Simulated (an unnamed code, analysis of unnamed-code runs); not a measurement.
# The vacancy V_Al in AlP (F-43m) at charge −2

One charge state (−2) of a vacancy in AlP (F-43m), run in a cell of 64 host atoms with 1 Al taken out.

Calculated with the unnamed code; plane-wave PAW DFT, PBE; relaxation and single points of a defect supercell at fixed charge in a uniform background.

Most raw output is cut from this account.

### Step 1. Starting point

The cell holds 63 atoms: 31 Al and 32 P. Cell: a = 11.014 Å, b = 11.014 Å, c = 11.014 Å, α = 90.0°, β = 90.0°, γ = 90.0°. It derives from AlP (space group F-43m). Nearest the centre at fractional (0.500, 0.500, 0.500): P8 at 2.38 Å, P31 at 2.38 Å, P53 at 2.38 Å, P46 at 2.38 Å, Al27 at 3.89 Å, Al28 at 3.89 Å, Al19 at 3.89 Å, Al12 at 3.89 Å. The cell carries charge −2.

Coordinates:

```xyz
63
Lattice="11.0145 0.0000 0.0000 0.0000 0.0000 -11.0145 0.0000 11.0145 0.0000" Properties=species:S:1:pos:R:3 pbc="T T T"
Al    0.0000    0.0000    0.0000
Al    0.0000    2.7536   -2.7536
Al    2.7536    2.7536    0.0000
Al    2.7536    0.0000   -2.7536
P     1.3768    4.1304   -1.3768
P     1.3768    1.3768   -4.1304
P     4.1304    1.3768   -1.3768
P     4.1304    4.1304   -4.1304
Al    0.0000    5.5072    0.0000
Al    0.0000    8.2608   -2.7536
Al    2.7536    8.2608    0.0000
Al    2.7536    5.5072   -2.7536
P     1.3768    9.6376   -1.3768
P     1.3768    6.8840   -4.1304
P     4.1304    6.8840   -1.3768
P     4.1304    9.6376   -4.1304
Al    0.0000    0.0000   -5.5072
Al    0.0000    2.7536   -8.2608
Al    2.7536    2.7536   -5.5072
Al    2.7536    0.0000   -8.2608
P     1.3768    4.1304   -6.8840
P     1.3768    1.3768   -9.6376
P     4.1304    1.3768   -6.8840
P     4.1304    4.1304   -9.6376
Al    0.0000    5.5072   -5.5072
Al    0.0000    8.2608   -8.2608
Al    2.7536    8.2608   -5.5072
Al    2.7536    5.5072   -8.2608
P     1.3768    9.6376   -6.8840
P     1.3768    6.8840   -9.6376
P     4.1304    6.8840   -6.8840
P     4.1304    9.6376   -9.6376
Al    5.5072    0.0000    0.0000
Al    5.5072    2.7536   -2.7536
Al    8.2608    2.7536    0.0000
Al    8.2608    0.0000   -2.7536
P     6.8840    4.1304   -1.3768
P     6.8840    1.3768   -4.1304
P     9.6376    1.3768   -1.3768
P     9.6376    4.1304   -4.1304
Al    5.5072    5.5072    0.0000
Al    5.5072    8.2608   -2.7536
Al    8.2608    8.2608    0.0000
Al    8.2608    5.5072   -2.7536
P     6.8840    9.6376   -1.3768
P     6.8840    6.8840   -4.1304
P     9.6376    6.8840   -1.3768
P     9.6376    9.6376   -4.1304
Al    5.5072    0.0000   -5.5072
Al    5.5072    2.7536   -8.2608
Al    8.2608    2.7536   -5.5072
Al    8.2608    0.0000   -8.2608
P     6.8840    4.1304   -6.8840
P     6.8840    1.3768   -9.6376
P     9.6376    1.3768   -6.8840
P     9.6376    4.1304   -9.6376
Al    5.5072    8.2608   -8.2608
Al    8.2608    8.2608   -5.5072
Al    8.2608    5.5072   -8.2608
P     6.8840    9.6376   -6.8840
P     6.8840    6.8840   -9.6376
P     9.6376    6.8840   -6.8840
P     9.6376    9.6376   -9.6376
```

Screening for the image-charge correction: ε∞ = 8.12, ε0 = 10.38, from a response run on this crystal (DFPT, PBE) at that run's own cell.

The cell's shortest repeat is 11.0 Å.

The run is spin-polarised, with the moment locked to 1 μB.

### Step 2. Relaxation, PBE

Each atom starts 0.05 Å or so off its site in a random direction: a symmetric start keeps its symmetry, and would miss off-centre moves and Jahn–Teller distortions. Forces are taken at the zone centre alone. The cell holds 2 electrons more than the neutral one, with a uniform background that keeps it neutral on the whole. The electron count is odd, so at least one spin is unpaired; this run locks the moment at 1 μB.

The input, qm2_M1.relax_smeared/input.yaml:

```yaml
crystal:
  lattice:
    - [5.50722538, 0.0, 0.0]
    - [0.0, 0.0, -5.50722538]
    - [0.0, 5.50722538, 0.0]
  atoms:
    - { symbol: Al, position: [0.0, 0.0, 0.0] }
    - { symbol: Al, position: [0.0, 0.5, 0.5] }
    - { symbol: Al, position: [0.5, 0.0, 0.5] }
    - { symbol: Al, position: [0.5, 0.5, 0.0] }
    - { symbol: P, position: [0.25, 0.25, 0.75] }
    - { symbol: P, position: [0.25, 0.75, 0.25] }
    - { symbol: P, position: [0.75, 0.25, 0.25] }
    - { symbol: P, position: [0.75, 0.75, 0.75] }
  supercell: [2, 2, 2]
  defects: [{ vacancy: 56 }]
total_charge: -2
basis:
  ecutwfc: 420
  xc_grid: 2
hamiltonian:
  xc: pbe
kpoints:
  mp_grid: { grid: [1, 1, 1] }
magnetization:
  spin_polarized: true
  initial_magnetization: 1
  spin_locking: { lock_magnetization: hard }
scf:
  occupations: { method: fermi_dirac, width: 0.01 }
  max_iter: 100
output:
  forces: true
  charged_corrections: { epsilon: 8.12, static_epsilon: 10.38 }
relax:
  f_tol: 0.01
  max_steps: 80
  random_displacement: { amplitude: 0.05, seed: 2786 }
checkpoint:
  write: "../qm2_M1.relax_smeared.run"
  compress: false
  write_wavefunctions: true
  write_every: 100000
```

Run with:

```sh
dft run input.yaml --threads 4 --pin off --max-ram 7536MiB --backend cpu --events-out ev --progress --plain --runs-dir out
```

Elapsed: 73 s, on 4 threads of Arm Neoverse V2, shared host; peak memory 1.7 GiB.

Relaxation path:

| step | energy less that of the first step (eV) | largest force component (eV/Å) |
| --- | --- | --- |
| 1 | 0.0000 | 1.0939 |
| 2 | -1.0008 | 0.3233 |
| 3 | -1.0955 | 0.0349 |
| 4 | -1.0966 | 0.0093 |
| 5 | -1.0967 | 0.0047 |
| 6 | -1.0967 | 0.0025 |

The atoms that moved most (Å, from the sites as typed, ahead of the random displacement, the mean shift of all atoms taken out):

| atom | dx | dy | dz | length |
| --- | --- | --- | --- | --- |
| Al28 | 0.059 | 0.048 | 0.044 | 0.089 |
| Al59 | -0.059 | -0.047 | 0.044 | 0.087 |
| Al27 | 0.057 | -0.043 | -0.049 | 0.087 |
| Al51 | -0.056 | 0.043 | -0.048 | 0.085 |
| Al58 | -0.057 | -0.043 | 0.038 | 0.081 |
| Al19 | 0.056 | 0.043 | 0.038 | 0.081 |
| Al12 | 0.053 | -0.039 | -0.041 | 0.078 |
| P31 | 0.065 | -0.028 | 0.031 | 0.077 |

The largest force component ends at 0.0025 eV/Å, within the tolerance of 0.01 eV/Å. The energy fell by 1.10 eV, counted from the randomly displaced start.

Neighbours of the ideal centre at the end:

| atom | distance (Å) |
| --- | --- |
| P53 | 2.314 |
| P31 | 2.319 |
| P46 | 2.330 |
| P8 | 2.332 |
| Al51 | 3.820 |
| Al59 | 3.820 |
| Al58 | 3.822 |
| Al44 | 3.823 |
| Al19 | 3.825 |
| Al28 | 3.826 |
| Al27 | 3.829 |
| Al12 | 3.829 |
| Al50 | 3.861 |
| Al34 | 3.863 |
| Al57 | 3.864 |
| Al42 | 3.866 |

### Step 3. Single point

The relaxed structure is kept and the sampling changed to a 2×2×2 shifted mesh. This run also reports how far each state near the gap is spread, and the spin density at the nuclei.

The sampling is now a 2×2×2 shifted mesh.

The input, qm2_M1.point/input.yaml:

```yaml
crystal:
  checkpoint: "../qm2_M1.relax_smeared.run"
  host: checkpoint
total_charge: -2
basis:
  ecutwfc: 420
  xc_grid: 2
hamiltonian:
  xc: pbe
kpoints:
  mp_grid: { grid: [2, 2, 2], shift: [0.5, 0.5, 0.5] }
magnetization:
  spin_polarized: true
  initial_magnetization: 1
  spin_locking: { lock_magnetization: hard }
scf:
  occupations: { method: fermi_dirac, width: 0.01 }
  max_iter: 100
output:
  forces: true
  eigenvalues: true
  charged_corrections:
    epsilon: 8.12
    static_epsilon: 10.38
    defect_position: [0.5, 0.5, 0.5]
  eigenstates: { localisation: true }
  populations: true
  efg: {}
checkpoint:
  read: "../qm2_M1.relax_smeared.run"
  write: "../qm2_M1.point.run"
  compress: false
  write_wavefunctions: false
  write_every: 100000
```

Wall time 2.5 min (4 threads); peak memory 5 GiB.

Under PBE at a 2×2×2 shifted mesh the largest force component on this structure is 0.12 eV/Å, so it isn't at rest in these settings.

States next to the filling edge at the first k-point, on the run's own zero (eigenstates.tsv). The participation number counts the atoms that a state is spread over, of 63; bands count from 0.

| spin | band | energy (eV) | occupation | participation | largest share on | share |
| --- | --- | --- | --- | --- | --- | --- |
| down | 121 | 4.107 | 1.00 | 35.5 | P24 | 0.06 |
| down | 122 | 4.214 | 1.00 | 43.3 | P40 | 0.04 |
| down | 123 | 4.426 | 1.00 | 41.7 | P62 | 0.05 |
| down | 124 | 4.434 | 1.00 | 41.2 | P61 | 0.05 |
| down | 125 | 4.905 | 1.00 | 4.0 | P8 | 0.48 |
| down | 126 | 5.199 | 0.84 | 6.1 | P53 | 0.30 |
| down | 127 | 5.231 | 0.19 | 6.4 | P31 | 0.34 |
| down | 128 | 6.737 | 0.00 | 58.8 | Al3 | 0.02 |
| down | 129 | 6.742 | 0.00 | 58.7 | Al2 | 0.03 |
| down | 130 | 6.763 | 0.00 | 58.6 | Al1 | 0.03 |
| down | 131 | 7.423 | 0.00 | 58.6 | Al25 | 0.03 |
| up | 122 | 4.203 | 1.00 | 43.3 | P24 | 0.04 |
| up | 123 | 4.409 | 1.00 | 41.1 | P62 | 0.05 |
| up | 124 | 4.415 | 1.00 | 40.4 | P61 | 0.05 |
| up | 125 | 4.681 | 1.00 | 4.1 | P8 | 0.48 |
| up | 126 | 5.006 | 1.00 | 6.7 | P46 | 0.32 |
| up | 127 | 5.044 | 1.00 | 6.6 | P31 | 0.32 |
| up | 128 | 6.732 | 0.00 | 58.8 | Al3 | 0.02 |
| up | 129 | 6.737 | 0.00 | 58.8 | Al2 | 0.03 |
| up | 130 | 6.756 | 0.00 | 58.6 | Al1 | 0.03 |
| up | 131 | 7.418 | 0.00 | 58.7 | Al25 | 0.03 |
| up | 132 | 7.419 | 0.00 | 58.1 | Al57 | 0.03 |

Löwdin populations of the atoms near the centre, and their excess over far atoms of the same element, which can also hold differences between inequivalent host sites (the log counts sites from 0):

| atom | distance from the centre (Å) | electrons | excess |
| --- | --- | --- | --- |
| P53 | 2.31 | 5.365 | 0.011 |
| P31 | 2.32 | 5.367 | 0.012 |
| P46 | 2.33 | 5.354 | -0.001 |
| P8 | 2.33 | 5.354 | -0.001 |
| Al51 | 3.82 | 2.640 | 0.010 |
| Al59 | 3.82 | 2.640 | 0.009 |
| Al58 | 3.82 | 2.639 | 0.009 |
| Al44 | 3.82 | 2.639 | 0.009 |

The largest moments in the atoms' spheres: P46 0.10, P8 0.10, P53 0.08, P31 0.08, P48 0.01, P6 0.01 μB.

Contact couplings A = (2/3) μ0 ge μB gN μN ρs / (2S h), for each element's most abundant magnetic isotope:

| atom | isotope | distance from the centre (Å) | contact spin density (e/Å³) | A (MHz) |
| --- | --- | --- | --- | --- |
| P46 | 31P | 2.33 | 0.587 | 157.6 |
| P8 | 31P | 2.33 | 0.587 | 157.6 |
| P53 | 31P | 2.31 | 0.499 | 133.8 |
| P31 | 31P | 2.32 | 0.488 | 130.9 |
| P48 | 31P | 5.99 | 0.0189 | 5.1 |
| P6 | 31P | 6.00 | 0.0189 | 5.1 |
| P5 | 31P | 6.00 | 0.0183 | 4.9 |
| P47 | 31P | 5.99 | 0.0183 | 4.9 |
| Al34 | 27Al | 3.86 | -0.0281 | -4.9 |
| Al42 | 27Al | 3.87 | -0.0280 | -4.8 |

### Step 4. A twin run

A result that moves with a numerical setting isn't converged in it, so settings are changed against the first run's last step.

The input, qm2_M1.try0/input.yaml:

```yaml
crystal:
  lattice:
    - [11.01445076, 0.0, 0.0]
    - [0.0, 0.0, -11.01445076]
    - [0.0, 11.01445076, 0.0]
  atoms:
    - { symbol: Al, position: [-0.00040754, 0.00030119, 0.00021521] }
    - { symbol: Al, position: [-0.00075834, 0.25164411, 0.25154784] }
[... 5 atom lines left out ...]
    - { symbol: P, position: [0.37965361, 0.37670363, 0.37702056] }
[... 3 atom lines left out ...]
    - { symbol: Al, position: [0.25441825, 0.25397435, 0.49667605] }
[... 6 atom lines left out ...]
    - { symbol: Al, position: [0.25472301, 0.49680187, 0.2541545] }
[... 7 atom lines left out ...]
    - { symbol: Al, position: [0.25475779, 0.50472724, 0.74630307] }
    - { symbol: Al, position: [0.25499158, 0.7462174, 0.50459563] }
[... 2 atom lines left out ...]
    - { symbol: P, position: [0.38047417, 0.62243978, 0.62264241] }
[... 12 atom lines left out ...]
    - { symbol: Al, position: [0.74480241, 0.25393059, 0.50375641] }
[... 1 atom line left out ...]
    - { symbol: P, position: [0.61959427, 0.3766722, 0.62341219] }
[... 4 atom lines left out ...]
    - { symbol: Al, position: [0.74449221, 0.50461782, 0.25407607] }
[... 1 atom line left out ...]
    - { symbol: P, position: [0.61886627, 0.62255654, 0.37763941] }
[... 4 atom lines left out ...]
    - { symbol: Al, position: [0.74445401, 0.49679999, 0.74629688] }
    - { symbol: Al, position: [0.74423333, 0.74625069, 0.49593963] }
[... 3 atom lines left out ...]
    - { symbol: P, position: [0.87485669, 0.87502241, 0.87484113] }
  host:
    repeats: [2, 2, 2]
    atoms:
      - { symbol: Al, position: [0.0, 0.0, 0.0] }
      - { symbol: Al, position: [0.0, 0.5, 0.5] }
      # ... 6 more atoms of the perfect host
total_charge: -2
basis:
  ecutwfc: "300 eV"
  xc_grid: 2
hamiltonian:
  xc: pbe
kpoints:
  mp_grid: { grid: [1, 1, 1] }
magnetization:
  spin_polarized: true
  initial_magnetization: 1
  spin_locking: { lock_magnetization: hard }
scf:
  occupations: { method: fermi_dirac, width: 0.01 }
  initial_density: { chi_scale: 0.0 }
  mixing: { preconditioner: kerker }
  max_iter: 100
output:
  forces: true
  eigenvalues: true
  charged_corrections:
    epsilon: 8.12
    static_epsilon: 10.38
    defect_position: [0.5, 0.5, 0.5]
```

It took 13 s on 4 threads; peak memory 1.1 GiB.

The run converged with other settings, drawn as a test and not checked for convergence; the results below rest on the first set.

What was changed: scf.initial_density.chi_scale = 0.0, scf.mixing.preconditioner = "kerker" and basis.ecutwfc = "300 eV" (was 420).

Its energy stands 2.329 eV above that of the sound run.

From the caveats of place-levels on the PBE run of this state at a 2×2×2 shifted mesh, each cut to its opening words:

- charge −2 (1 μB): it parts from the run at its places by a charge that spreads by about 2.4 Å along one vector (1.9 Å or more is wide), by its potential at epsilon 8.12, taken [...]

### Step 5. Results

* charge: −2
* total moment: 1.00 μB, locked in the input
* energy gained in the first finished relaxation of this state as set up: 1.10 eV, from the randomly displaced start
* largest displacement from the ideal sites: 0.09 Å
* atoms nearest to the centre: P 2.31, P 2.32, P 2.33, P 2.33, Al 3.82, Al 3.82, Al 3.82, Al 3.82, Al 3.83, Al 3.83, Al 3.83, Al 3.83, Al 3.86, Al 3.86 Å
* correction by place-levels, image charge and alignment (PBE): 0.99 eV
* states at the filling edge: filled in part

In words: At charge −2 the cell relaxes by 1.10 eV from its start (a figure that depends in part on that start) in its first finished relaxation; after the last one (PBE) atoms stand up to 0.09 Å from the ideal sites. place-levels (PBE) holds charge −2 at 1 μB, and puts (−1/−2) at 0.98 eV above the valence top, with a gap of 1.63 eV. The energy fell by 1.097 eV from the randomly displaced start; against the sites as typed, Al28 ends farthest off, by 0.09 Å, once the mean shift is taken out. Against a neutral run at the same places, place-levels reads the difference in charge as wide (2.39 Å where it is widest against the cell, wide from 1.91 Å); the carrier so read can be that of either run. Under PBE at a 2×2×2 shifted mesh, some levels at the filling edge are filled in part, under a smearing of 0.01 eV. Keep in mind: PBE makes the gap too small and tends to spread out bound carriers; force components of up to 0.12 eV/Å remain in a run at the final settings.

[Logs are printed without paths, hosts, clocks, repeated set-up lines and the standing remarks that a program may print on its own settings, such as how far it seeks lower states.]

[Hosts, paths, dates, database ids (printed as entryN), source tags and the programs' standing remarks are cut or masked in the printed files.]

[A defect's name tells the site on which it was built; relaxed atoms can leave that site.]

[For some hosts the program warned that the k-mesh of the response run may be too coarse for force constants and the static dielectric constant; such warnings are not shown here.]
